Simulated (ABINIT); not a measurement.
# CaF2 (Fluorite): one start, several treatments of the self-energy, part 3 of 3

Wanted: the gap of CaF2 (Fluorite) under several approximations, with cost.

ABINIT 10.8.3; PBE and many-body steps on it, plane waves. Known limits of the many-body steps: not at the basis limit.

So far. Step 10 (One-shot Hartree-Fock): Against G0W0 in ABINIT (6×6×6 mesh, 133 bands, screening to 190.5 eV, Godby-Needs plasmon pole), the gap moves by +8.781 eV. Step 12 (G0W0, contour deformation): Against G0W0 in ABINIT (6×6×6 mesh, 133 bands, screening to 190.5 eV, Godby-Needs plasmon pole), the gap moves by −0.018 eV.

### Step 13. Screening, 6×6×6 mesh, 133 bands, screening to 190.5 eV

This step: RPA screening on PBE, plane waves, norm-conserving pseudopotentials.

File run.abi:

```
acell 3*1.0 Angstrom
rprim 
  -0.000000000000 2.731000000000 2.731000000000
  2.731000000000 0.000000000000 2.731000000000
  2.731000000000 2.731000000000 -0.000000000000
ntypat 2
znucl 20 9
natom 3
typat 1 2 2
xred 
  0.000000000000 0.000000000000 0.000000000000
  0.250000000000 0.250000000000 0.250000000000
  0.750000000000 0.750000000000 0.750000000000
pp_dirpath "pseudos"
pseudos "Ca.upf, F.upf"
ecut 36
ngkpt 6 6 6
nshiftk 1
shiftk 0 0 0
kptopt 1
chksymbreak 0
istwfk *1
occopt 1
irdwfk 1
optdriver 3
nband 133
ecuteps 7
inclvkb 2
awtr 1
symchi 1
gwcalctyp 1
nfreqre 0
nfreqim 16
indata_prefix "in"
outdata_prefix "out"
tmpdata_prefix "tmp"
```

Launch:

```bash
$ OMP_NUM_THREADS=1 mpirun -n 8 abinit run.abi > log
```

The log of the run:

```text
.Version 10.8.3 of ABINIT. v10.8.2 released Aug 2026.

 Symmetries : space group Fm -3 m (#225); Bravais cF (face-center cubic)
[... echo of the input left out ...]
== DATASET  1 ==================================================================
-   mpi_nproc: 8, omp_nthreads: 1 (-1 if OMP is not activated)

--- !DatasetInfo
iteration_state: {dtset: 1, }
dimensions: {natom: 3, nkpt: 16, mband: 133, nsppol: 1, nspinor: 1, nspden: 1, mpw: 2874, }
cutoff_energies: {ecut:  36.0, pawecutdg:  -1.0, }
[...]
No. of calculated frequencies >  15, stop printing
 For q-point:  0.000010 0.000020 0.000030
  dielectric constant =   2.1793
  dielectric constant without local fields =   2.3639

  Average fulfillment of the sum rule on Im[epsilon] for q-point    1 :     68.27  [%]
[... wings left out ...]
  q-point number  2        q = ( 0.166667, 0.000000, 0.000000) [r.l.u.]
--------------------------------------------------------------------------------
[... chi0 elements left out ...]
  [... further frequencies ...]

 No. of calculated frequencies >  15, stop printing
  Average fulfillment of the sum rule on Im[epsilon] for q-point    2 :     79.61  [%]

 [... 14 further q-points ...]
```

Run time: 17 min. Hardware: 8 MPI ranks of Intel Xeon Platinum 8259CL at 2.50GHz (Skylake/Cascade Lake), shared host; peak memory 2.7 GiB; 2.2 h of CPU time.

This step gave:

- ε∞ with local fields, on this mesh, along the program's q direction: 2.179
- the same without local fields: 2.364
- plasma frequency: 28.50 eV
- plane waves in the screening matrix: 259

### Step 14. G0W0, analytic continuation

This step: G0W0 on PBE, plane waves, norm-conserving pseudopotentials.

run.abi, as its differences from that of step 13:

```diff
@@ -24,11 +24,18 @@
 irdwfk 1
-optdriver 3
+optdriver 4
 nband 133
+gwcalctyp 1
+ecutsigx 36
+symsigma 1
+nkptgw 2
+kptgw 
+  0.5000000000 0.5000000000 0.0000000000
+  0.0000000000 0.0000000000 0.0000000000
+bdgw 
+  10 14
+  10 15
 ecuteps 7
-inclvkb 2
-awtr 1
-symchi 1
-gwcalctyp 1
-nfreqre 0
-nfreqim 16
+irdscr 1
+nomegasi 12
+omegasimax 25 eV
 indata_prefix "in"
```

The log of the run:

```text
.Version 10.8.3 of ABINIT. v10.8.2 released Aug 2026.

 Symmetries : space group Fm -3 m (#225); Bravais cF (face-center cubic)
[... echo of the input left out ...]
== DATASET  1 ==================================================================
-   mpi_nproc: 8, omp_nthreads: 1 (-1 if OMP is not activated)

--- !DatasetInfo
iteration_state: {dtset: 1, }
dimensions: {natom: 3, nkpt: 16, mband: 133, nsppol: 1, nspinor: 1, nspden: 1, mpw: 2874, }
cutoff_energies: {ecut:  36.0, pawecutdg:  -1.0, }
[...]
Band     E0 <VxcDFT>   SigX SigC(E0)      Z dSigC/dE  Sig(E)    E-E0       E
[...]
15   5.524 -14.763  -7.265  -3.974   0.858  -0.166 -11.791   2.972   8.495
       15   0.000   0.000   0.000  -0.008  -0.003  -0.004  -0.020  -0.020  -0.020

== END DATASET(S) ==============================================================
================================================================================

 -outvars: echo values of variables after computation  --------
           etotal      0.0000000000E+00
            nband         133
             nkpt          16
          spgroup         225
 [... the other variables as echoed above ...]

 Calculation completed.
```

Run time: 31 s. Hardware: 8 MPI ranks; peak memory 2.6 GiB.

This step gave:

```yaml
g0w0_gap_on_the_points_computed: 10.27 eV
starting_gap_on_the_mesh: 7.332 eV
k_of_the_valence_top: 0.5, 0.5, 0
k_of_the_conduction_bottom: 0, 0, 0
least_direct_g0w0_gap_on_the_computed_points: 10.58 eV
```

Against G0W0 in ABINIT (6×6×6 mesh, 133 bands, screening to 190.5 eV, Godby-Needs plasmon pole), the gap moves by −0.035 eV.

### Step 15. The runs together

Times are wall times on 8 MPI ranks of Intel Xeon Platinum 8259CL at 2.50GHz (Skylake/Cascade Lake), shared host, good to a factor of about two. A run's time includes the screening step that it read.

| run | mesh | bands | screening cutoff (eV) | DFT gap (eV) | gap on the mesh (eV) | direct (eV) | ε∞ used | time |
| --- | --- | --- | --- | --- | --- | --- | --- | --- |
| G0W0, Godby-Needs plasmon pole | 6×6×6 | 133 | 190.5 | 7.332 | 10.302 | 10.623 | 2.18 | 4.7 min |
| G0W0, Hybertsen-Louie plasmon pole | 6×6×6 | 133 | 190.5 | 7.332 | 10.905 | 11.225 | 2.18 | 4.7 min |
| G0W0, von der Linden-Horsch plasmon pole | 6×6×6 | 133 | 190.5 | 7.332 | 10.537 | 10.882 | 2.18 | 4.5 min |
| G0W0, Engel-Farid plasmon pole | 6×6×6 | 133 | 190.5 | 7.332 | 10.391 | 10.717 | 2.18 | 4.5 min |
| one-shot SEX | 6×6×6 | 133 | 190.5 | 7.332 | 6.823 | 7.319 | 2.18 | 4.4 min |
| one-shot COHSEX | 6×6×6 | 133 | 190.5 | 7.332 | 12.402 | 12.714 | 2.18 | 4.4 min |
| one-shot Hartree-Fock | 6×6×6 | - | - | 7.332 | 19.083 | 19.360 | - | 5 s |
| G0W0, contour deformation | 6×6×6 | 133 | 190.5 | 7.332 | 10.284 | 10.596 | 2.18 | 9.6 min |
| G0W0, analytic continuation | 6×6×6 | 133 | 190.5 | 7.332 | 10.267 | 10.579 | 2.18 | 17 min |

### Step 16. What came out

```yaml
g0w0_godby_needs_plasmon_pole: 10.302 eV
g0w0_hybertsen_louie_plasmon_pole: 10.905 eV
g0w0_von_der_linden_horsch_plasmon_pole: 10.537 eV
g0w0_engel_farid_plasmon_pole: 10.391 eV
one_shot_sex: 6.823 eV
one_shot_cohsex: 12.402 eV
one_shot_hartree_fock: 19.083 eV
g0w0_contour_deformation: 10.284 eV
g0w0_analytic_continuation: 10.267 eV
known_limits: not at the basis limit
```

In words: G0W0, Hybertsen-Louie plasmon pole: +0.603 eV against G0W0, Godby-Needs plasmon pole. G0W0, von der Linden-Horsch plasmon pole: +0.235 eV against G0W0, Godby-Needs plasmon pole. G0W0, Engel-Farid plasmon pole: +0.089 eV against G0W0, Godby-Needs plasmon pole. One-shot SEX: −3.479 eV against G0W0, Godby-Needs plasmon pole. One-shot COHSEX: +2.100 eV against G0W0, Godby-Needs plasmon pole. One-shot Hartree-Fock: +8.781 eV against G0W0, Godby-Needs plasmon pole. G0W0, contour deformation: −0.018 eV against G0W0, Godby-Needs plasmon pole. G0W0, analytic continuation: −0.035 eV against G0W0, Godby-Needs plasmon pole. Bare exchange alone opens the gap to 19.08 eV; against G0W0, correlation takes back 8.78 eV. Static COHSEX lies above G0W0: it lacks the factor Z and overstates the Coulomb hole of the filled states. Bands and cutoff are finite, so the gap is not at the basis limit. The miss can reach some tenths of an eV and take either sign; the mesh is an error of its own. In the G0W0 runs levels were corrected at 2 k points alone, so a gap called «on the mesh» is the least over those, and an edge elsewhere would be missed.

[Paths, hosts, dates, memory and timing lines, banners, echoed tables and standing remarks are left out of the program output.]

[Logs are printed without paths, hosts, clocks, repeated set-up lines and the standing remarks that a program may print on its own settings, such as how far it seeks lower states.]

[Runs of the session that timed out or met a known fault of the program may be left out.]

[Hosts, paths, dates, database ids (printed as entryN), source tags and the programs' standing remarks are cut or masked in the printed files.]

[G0W0 gaps are taken among the corrected bands and points alone; a level outside them can change the order at an edge.]

[Where the unnamed code stands beside ABINIT at settings called matched, ABINIT's density can come from a denser mesh and the files from another edition; pairs whose starting gaps differed by over 0.03 eV were left out, so agreement reads better than it is.]
